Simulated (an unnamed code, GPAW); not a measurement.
# Ga2SeS (model structure): what the settings do to the optical spectrum

Aim: to see which settings the spectrum of Ga2SeS (model structure) depends on. The structure is a model built here, which may or may not match a known phase. The cell is first relaxed with the unnamed code.

Calculated with GPAW 26.7.0; DFT, LDA, plane-wave PAW (GPAW data sets), scalar-relativistic, RPA, optical limit.

Report form: the programs' logs are mostly left out.

### 1. The starting structure

The cell holds 4 atoms: 1 Se, 2 Ga and 1 S. Its edges and angles: a = 3.711 Å, b = 3.711 Å, c = 33.206 Å, α = 90.0°, β = 90.0°, γ = 60.0°. The S of the upper face replaced by Se in a single layer of GaS. Vacuum lies along c. The height across the vacuum is the one that the program set for its solve, not the one typed.

### 2. Relaxation

The structure was built or cut out here, so it is relaxed before any spectrum is computed.

This step: DFT, LDA, plane-wave PAW, default files, scalar-relativistic, relaxation (unnamed code).

Input file input.yaml:

```yaml
crystal:
  lattice:
    - [3.7108056384, -5.8e-09, 0.0]
    - [1.8554028242, 3.2136519485, 0.0]
    - [0.0, 0.0, 20.56739631]
  atoms:
    - { symbol: Se, position: [0.0, 0.0, 0.61433657] }
    - { symbol: Ga, position: [0.6666666667, 0.6666666667, 0.56098839] }
    - { symbol: Ga, position: [0.6666666667, 0.6666666667, 0.43901161] }
    - { symbol: S, position: [0.3333333333, 0.3333333333, 0.38566343] }
  periodic: [true, true, false]
kpoints:
  mp_grid: { grid: [7, 7, 1] }
scf:
  occupations: { method: fermi_dirac, width: 0.05 }
hamiltonian:
  xc: lda
output:
  forces: true
  stress: true
relax:
  f_tol: 0.02
  max_steps: 50
  cell: {}
```

Started as:

```sh
$ dft run input.yaml --threads 1 --pin off --max-ram 4096MiB --backend cpu --events-out ev --progress --plain --runs-dir out
```

Wall time 33 s (1 thread of Arm Neoverse V2, shared host); peak memory 0.46 GiB.

With the open boundary the program solves in a cell lengthened to 33.2 Å along the normal; volumes below are of that cell.

The steps of the relaxation:

```tsv
step	energy less that of the first step (eV)	largest force component (eV/Å)	volume (Å³)
1	0.0000	1.1264	395.99
2	-0.1239	0.1677	385.16
3	-0.1303	0.0773	380.71
4	-0.1310	0.0039	378.85
5*	-0.1303	0.0041	378.85
```

Relaxation steps marked * repeat the geometry before them on a plane-wave basis chosen anew for their cell, so energy and pressure can jump there.

Forces are held to the 6 operations that the run works with; a distortion that breaks them can't arise in this run.

```tsv
cell as run	before	after	change
a (Å)	3.711	3.630	-2.2 %
b (Å)	3.711	3.630	-2.2 %
```

The atoms that moved most (Å, along periodic axes as changes of fractional coordinates times the final cell, across vacuum about the mean position):

```tsv
atom	dx	dy	dz	length
Ga2	0.000	0.000	-0.096	0.096
S4	0.000	0.000	0.079	0.079
Ga3	0.000	0.000	0.013	0.013
```

Final coordinates:

```
Se Ga S
1.0
     3.62959    0.00000    0.00000
     1.81480    3.14332    0.00000
     0.00000    0.00000   33.20642
Se Ga S
1 2 1
Direct
  0.00000 0.00000 0.38062
  0.66667 0.66667 0.34458
  0.66667 0.66667 0.27232
  0.33333 0.33333 0.24124
```

The relaxation ends with a largest force component of 0.0041 eV/Å.

### 3. Ground state

First the ground state: is it a metal or has it a gap?

This step: DFT, LDA, plane-wave PAW (GPAW data sets), scalar-relativistic, ground state (GPAW 26.7.0).

The cell differs from the one that the last finished run ended in (c 33.206 → 20.567 Å).

Input file gs.py:

```python
from ase import Atoms
from ase.dft.bandgap import bandgap
from gpaw import GPAW, PW, FermiDirac

atoms = Atoms(['Se', 'Ga', 'Ga', 'S'],
              cell=[[3.629593236629, -0.000000005679, 0.000000000000],
                    [1.814796623233, 3.143319945485, 0.000000000000],
                    [0.000000000000, 0.000000000000, 20.567396310000]],
              scaled_positions=[[1.000000000000, 0.000000000000, 0.612514997000],
                                [0.666666666667, 0.666666666667, 0.554324836600],
                                [0.666666666667, 0.666666666667, 0.437661226400],
                                [0.333333333333, 0.333333333333, 0.387485003000]],
              pbc=[True, True, False])
atoms.calc = GPAW(mode=PW(400), xc='LDA', kpts={'size': (7, 7, 1), 'gamma': True},
                  occupations=FermiDirac(0.05), maxiter=150, txt='gs.txt')
print('energy (eV)', atoms.get_potential_energy())
print('Fermi level (eV)', atoms.calc.get_fermi_level())
print('valence electrons', atoms.calc.get_number_of_electrons())
print('gap (eV)', bandgap(atoms.calc, output=None)[0])
print('direct gap (eV)', bandgap(atoms.calc, direct=True, output=None)[0])
atoms.calc.write('gs.gpw')
```

Started as:

```sh
$ OMP_NUM_THREADS=1 python gs.py
```

Read-outs, printed or worked out from the files:

* energy: -18.20 eV
* Fermi energy: -1.246 eV
* gap on the k-mesh: 2.241 eV
* direct gap on the mesh: 2.366 eV
* electrons: 18

There is a gap, 2.24 eV on this mesh (points off the mesh can give less), so no carriers' term is needed.

### 4. Bands for the response

The response needs many more empty bands than the density does.

This step: DFT, LDA, plane-wave PAW (GPAW data sets), scalar-relativistic, bands at fixed density (GPAW 26.7.0).

Input file nscf.py:

```python
from ase.dft.bandgap import bandgap
from gpaw import GPAW, FermiDirac

calc = GPAW('gs.gpw').fixed_density(kpts={'size': (20, 20, 1), 'gamma': True}, nbands=58, convergence={'bands': 52},
                                    occupations=FermiDirac(0.001), txt='nscf.txt')
print('gap (eV)', bandgap(calc, output=None)[0])
print('direct gap (eV)', bandgap(calc, direct=True, output=None)[0])
print('top band over the Fermi level (eV)', min(calc.get_eigenvalues(kpt=k)[51] for k in range(len(calc.get_ibz_k_points()))) - calc.get_fermi_level())
calc.write('full.gpw', mode='all')
```

Started as:

```sh
$ OMP_NUM_THREADS=1 python nscf.py
```

This step gave:

```
gap on the k-mesh : 2.230 eV
```

### 5. Dielectric function, RPA

Local fields let the induced charge screen the field inside the cell, which as a rule lowers ε, most along directions where the density is uneven.

This step: DFT, LDA, plane-wave PAW (GPAW data sets), scalar-relativistic, RPA, optical limit (GPAW 26.7.0).

Input file df.py:

```python
from gpaw.response.df import DielectricFunction

df = DielectricFunction('full.gpw', frequencies={'type': 'nonlinear', 'domega0': 0.03, 'omega2': 8},
                        ecut=50,
                        eta=0.05,
                        nbands=52,
                        truncation='2D',
                        txt='df.txt')
for direction in ['x', 'z']:
    df.get_polarizability(xc='RPA', direction=direction, filename=f'df_{direction}.csv')
```

Started as:

```sh
$ OMP_NUM_THREADS=1 python df.py
```

Numbers from this step:

| Quantity | Value |
| --- | --- |
| static polarisability along x | 3.819 Å |

The absorbance of the free sheet, E ∥ x has structure finer than the step of the table below, so its rows give means over 0.5 eV, whole bins alone (the curve runs from 0 to 15.0 eV). Peaks (eV: height): 4.11: 14.8, 4.93: 25.3, 6.02: 22.8, 6.99: 15.4, 7.67: 12.3.

Sum at mesh points, not converged in k; values under the direct gap are tails of Lorentzian lines. The absorbance of the free sheet, E ∥ x by photon energy; means over each step:

```tsv
photon energy (eV)	absorbance of the free sheet, E ∥ x (%)
0.5	0.00284
1.0	0.0118
1.5	0.0319
2.0	0.0946
2.5	0.789
3.0	2.52
3.5	5.54
4.0	12.0
4.5	13.2
5.0	23.0
5.5	22.7
6.0	21.6
6.5	16.8
7.0	13.2
7.5	10.8
8.0	9.71
8.5	7.66
9.0	6.99
9.5	7.41
10.0	7.37
10.5	7.38
11.0	7.39
11.5	6.95
12.0	5.45
12.5	4.74
13.0	3.82
13.5	3.27
14.0	3.04
14.5	2.91
```

### 6. Broadening, 0.02 eV

The broadening is typed; it stands in for lifetimes and for the finite mesh, and it sets peak heights.

Input file df.py:

```python
from gpaw.response.df import DielectricFunction

df = DielectricFunction('full.gpw', frequencies={'type': 'nonlinear', 'domega0': 0.03, 'omega2': 8},
                        ecut=50,
                        eta=0.02,
                        nbands=52,
                        truncation='2D',
                        txt='df.txt')
for direction in ['x']:
    df.get_polarizability(xc='RPA', direction=direction, filename=f'df_{direction}.csv')
```

Started as:

```sh
$ OMP_NUM_THREADS=1 python df.py
```

The absorbance of the free sheet has structure finer than the step of the table below, so its rows give means over 0.5 eV, whole bins alone (the curve runs from 0 to 15.0 eV). Peaks (eV: height): base run 4.11: 14.8, 4.93: 25.3, 6.02: 22.8, 6.99: 15.4, 7.67: 12.3; broadening, 0.02 eV 3.85: 14.7, 4.11: 17.0, 4.33: 13.4, 4.93: 28.1, 6.02: 23.5, 6.39: 22.8, 6.99: 17.0.

The runs together. Absorbance of the free sheet against photon energy; means over each step:

```tsv
photon energy (eV)	base run (%)	broadening, 0.02 eV (%)
0.5	0.00284	0.00114
1.0	0.0118	0.00472
1.5	0.0319	0.0128
2.0	0.0946	0.0384
2.5	0.789	0.732
3.0	2.52	2.47
3.5	5.54	5.34
4.0	12.0	12.2
4.5	13.2	12.9
5.0	23.0	23.6
5.5	22.7	23.0
6.0	21.6	21.8
6.5	16.8	16.5
7.0	13.2	13.2
7.5	10.8	10.7
8.0	9.71	9.61
8.5	7.66	7.57
9.0	6.99	6.83
9.5	7.41	7.39
10.0	7.37	7.32
10.5	7.38	7.33
11.0	7.39	7.40
11.5	6.95	7.01
12.0	5.45	5.38
12.5	4.74	4.72
13.0	3.82	3.75
13.5	3.27	3.21
14.0	3.04	2.98
14.5	2.91	2.89
```

The static polarisability stays at 3.82 Å.

### 7. Tetrahedron sum

Another way to do the sum over the zone.

df.py, as its differences from that of step 6:

```diff
@@ -4,5 +4,6 @@
                         ecut=50,
-                        eta=0.02,
+                        eta=0.05,
                         nbands=52,
                         truncation='2D',
+                        integrationmode='tetrahedron integration',
                         txt='df.txt')
```

Started as:

```sh
$ OMP_NUM_THREADS=1 python df.py
```

The run ended with an error.

The program's message: “ValueError: The ground state k-point grid does not include all vertices of the IBZ. Please use optimal_monkhorst_pack_grid(..., contains_ibz_vertices=True) from gpaw.bztools to generate your k-point g …”

### 8. Scissors of 1.5 eV

A scissors shift moves all empty bands up rigidly, as a cheap stand-in for the quasiparticle correction.

df.py, as its differences from that of step 7:

```diff
@@ -7,3 +7,3 @@
                         truncation='2D',
-                        integrationmode='tetrahedron integration',
+                        eshift=1.5,
                         txt='df.txt')
```

Started as:

```sh
$ OMP_NUM_THREADS=1 python df.py
```

Numbers from this step:

- static polarisability along x: 3.005 Å

The absorbance of the free sheet has structure finer than the step of the table below, so its rows give means over 0.25 eV, whole bins alone (the curve runs from 0 to 15.0 eV). Peaks (eV: height): base run 4.112: 14.8, 4.934: 25.3, 6.021: 22.8, 6.985: 15.4, 7.670: 12.3; scissors of 1.5 eV 5.615: 18.8, 6.441: 29.9, 8.454: 18.4, 9.153: 14.5.

The runs together. The absorbance of the free sheet by photon energy; means over each step:

```tsv
photon energy (eV)	base run (%)	scissors of 1.5 eV (%)
0.25	6.9e-4	2.9e-4
0.50	0.00265	0.00110
0.75	0.00612	0.00249
1.00	0.0115	0.00453
1.25	0.0194	0.00729
1.50	0.0311	0.0109
1.75	0.0495	0.0156
2.00	0.0844	0.0217
2.25	0.295	0.0296
2.50	0.795	0.0399
2.75	1.15	0.0538
3.00	2.75	0.0732
3.25	3.29	0.103
3.50	5.48	0.158
3.75	9.15	0.498
4.00	12.6	1.27
4.25	12.4	1.77
4.50	11.8	4.07
4.75	18.9	4.76
5.00	23.9	7.59
5.25	23.4	12.3
5.50	23.0	16.5
5.75	20.8	16.1
6.00	22.3	15.1
6.25	20.8	23.2
6.50	17.3	28.6
6.75	13.1	28.1
7.00	14.0	27.4
7.25	10.2	24.9
7.50	10.9	26.3
7.75	11.7	24.6
8.00	9.77	20.5
8.25	7.87	15.7
8.50	7.63	16.6
8.75	7.25	12.2
9.00	7.34	12.9
9.25	6.58	13.8
9.50	7.48	11.5
9.75	7.88	9.28
10.00	7.37	8.96
10.25	6.88	8.51
10.50	7.51	8.54
10.75	7.92	7.67
11.00	7.34	8.69
11.25	6.71	9.12
11.50	7.25	8.57
11.75	6.10	7.97
12.00	5.57	8.64
12.25	4.78	9.09
12.50	4.95	8.46
12.75	4.05	7.72
13.00	3.84	8.27
13.25	3.58	7.03
13.50	3.15	6.36
13.75	3.34	5.49
14.00	2.91	5.64
14.25	3.04	4.62
14.50	2.89	4.38
14.75	2.80	4.07
```

The static polarisability goes from 3.82 to 3.00 Å.

### 9. Coarser mesh, 9×9×1

A change of the response mesh tests the sum over the zone.

This step: DFT, LDA, plane-wave PAW (GPAW data sets), scalar-relativistic, bands at fixed density (GPAW 26.7.0).

nscf.py, as its differences from that of step 4:

```diff
@@ -3,3 +3,3 @@
 
-calc = GPAW('gs.gpw').fixed_density(kpts={'size': (20, 20, 1), 'gamma': True}, nbands=58, convergence={'bands': 52},
+calc = GPAW('gs.gpw').fixed_density(kpts={'size': (9, 9, 1), 'gamma': True}, nbands=58, convergence={'bands': 52},
                                     occupations=FermiDirac(0.001), txt='nscf.txt')
```

Started as:

```sh
$ OMP_NUM_THREADS=1 python nscf.py
```

This step gave:

| Quantity | Value |
| --- | --- |
| gap on the k-mesh | 2.234 eV |

### 10. Dielectric function on the coarser mesh, 9×9×1

The spectrum is a sum over the zone, so the mesh is the first thing to converge.

This step: DFT, LDA, plane-wave PAW (GPAW data sets), scalar-relativistic, RPA, optical limit (GPAW 26.7.0).

df.py, as its differences from that of step 8:

```diff
@@ -7,3 +7,2 @@
                         truncation='2D',
-                        eshift=1.5,
                         txt='df.txt')
```

Started as:

```sh
$ OMP_NUM_THREADS=1 python df.py
```

Read-outs, printed or worked out from the files:

- static polarisability along x: 3.892 Å

The sum runs over mesh points 0.22 Å⁻¹ apart with no interpolation, so peaks are partly noise of the mesh and static values carry its error.

The absorbance of the free sheet has structure finer than the step of the table below, so its rows give means over 0.25 eV, whole bins alone (the curve runs from 0 to 15.0 eV). Peaks (eV: height): base run 4.112: 14.8, 4.934: 25.3, 6.021: 22.8, 6.985: 15.4, 7.670: 12.3; dielectric function on the coarser mesh, 9×9×1 4.516: 18.9, 4.887: 25.8, 5.318: 26.2, 5.765: 25.2, 6.229: 25.0, 6.602: 19.3, 7.153: 18.7.

The runs together. The absorbance of the free sheet by photon energy; means over each step:

```tsv
photon energy (eV)	base run (%)	dielectric function on the coarser mesh, 9×9×1 (%)
0.25	6.9e-4	7.4e-4
0.50	0.00265	0.00285
0.75	0.00612	0.00661
1.00	0.0115	0.0125
1.25	0.0194	0.0214
1.50	0.0311	0.0353
1.75	0.0495	0.0595
2.00	0.0844	0.121
2.25	0.295	0.897
2.50	0.795	1.17
2.75	1.15	0.461
3.00	2.75	2.29
3.25	3.29	4.88
3.50	5.48	7.88
3.75	9.15	8.09
4.00	12.6	12.9
4.25	12.4	10.8
4.50	11.8	13.6
4.75	18.9	19.8
5.00	23.9	22.5
5.25	23.4	23.4
5.50	23.0	18.5
5.75	20.8	23.5
6.00	22.3	21.0
6.25	20.8	20.9
6.50	17.3	16.6
6.75	13.1	15.2
7.00	14.0	12.0
7.25	10.2	15.9
7.50	10.9	11.3
7.75	11.7	10.3
8.00	9.77	7.88
8.25	7.87	7.63
8.50	7.63	5.99
8.75	7.25	7.59
9.00	7.34	6.91
9.25	6.58	6.21
9.50	7.48	7.64
9.75	7.88	8.12
10.00	7.37	9.19
10.25	6.88	6.74
10.50	7.51	6.58
10.75	7.92	8.38
11.00	7.34	6.36
11.25	6.71	7.43
11.50	7.25	7.25
11.75	6.10	5.94
12.00	5.57	5.89
12.25	4.78	5.24
12.50	4.95	4.20
12.75	4.05	4.22
13.00	3.84	3.46
13.25	3.58	2.76
13.50	3.15	3.70
13.75	3.34	3.91
14.00	2.91	3.36
14.25	3.04	2.82
14.50	2.89	2.94
14.75	2.80	2.55
```

The static polarisability goes from 3.82 to 3.89 Å.

### 11. Result

Missteps, static runs and runs along another axis are left out of this table.

The runs compared:

```tsv
no.	run	static polarisability along x (Å)
1	dielectric function, RPA	3.819
2	broadening, 0.02 eV	3.819
3	scissors of 1.5 eV	3.005
4	dielectric function on the coarser mesh, 9×9×1	3.892
```

### 12. Outcome

```json
{
  "static polarisability along x": "3.82 Å"
}
```

What this shows: The static polarisability moves most in “scissors of 1.5 eV” (-21 %) and “dielectric function on the coarser mesh, 9×9×1” (+2 %). It changes by under 1 % in “broadening, 0.02 eV”. On the mesh the gap is 2.23 eV and the least direct gap 2.37 eV, so on this mesh the band edges lie at different points. Across the runs of step 11 the static polarisability along x runs from 3.00 Å (scissors of 1.5 eV) to 3.89 Å (dielectric function on the coarser mesh, 9×9×1). Excitons and phonon-assisted transitions are missing; LDA gaps are as a rule too small, which pulls the onset down and the polarisability up. GPAW gives the polarisability directly, with the Coulomb interaction cut off across the sheet. The mesh misses the corner K of the hexagonal zone, so gaps read from it can be too wide where band edges lie there. In the base run the sum runs over mesh points 0.10 Å⁻¹ apart with no interpolation, so peaks are partly noise of the mesh and static values carry its error. Besides steps told in other documents, this task had 1 step that the program refused or didn't finish; those not told in a step above aren't shown.

[Machine, clock and banner lines and Python warnings are left out of the logs.]

[Logs are printed without paths, hosts, clocks, repeated set-up lines and the standing remarks that a program may print on its own settings, such as how far it seeks lower states.]

[Hosts, paths, dates, database ids (printed as entryN), source tags and the programs' standing remarks are cut or masked in the printed files.]
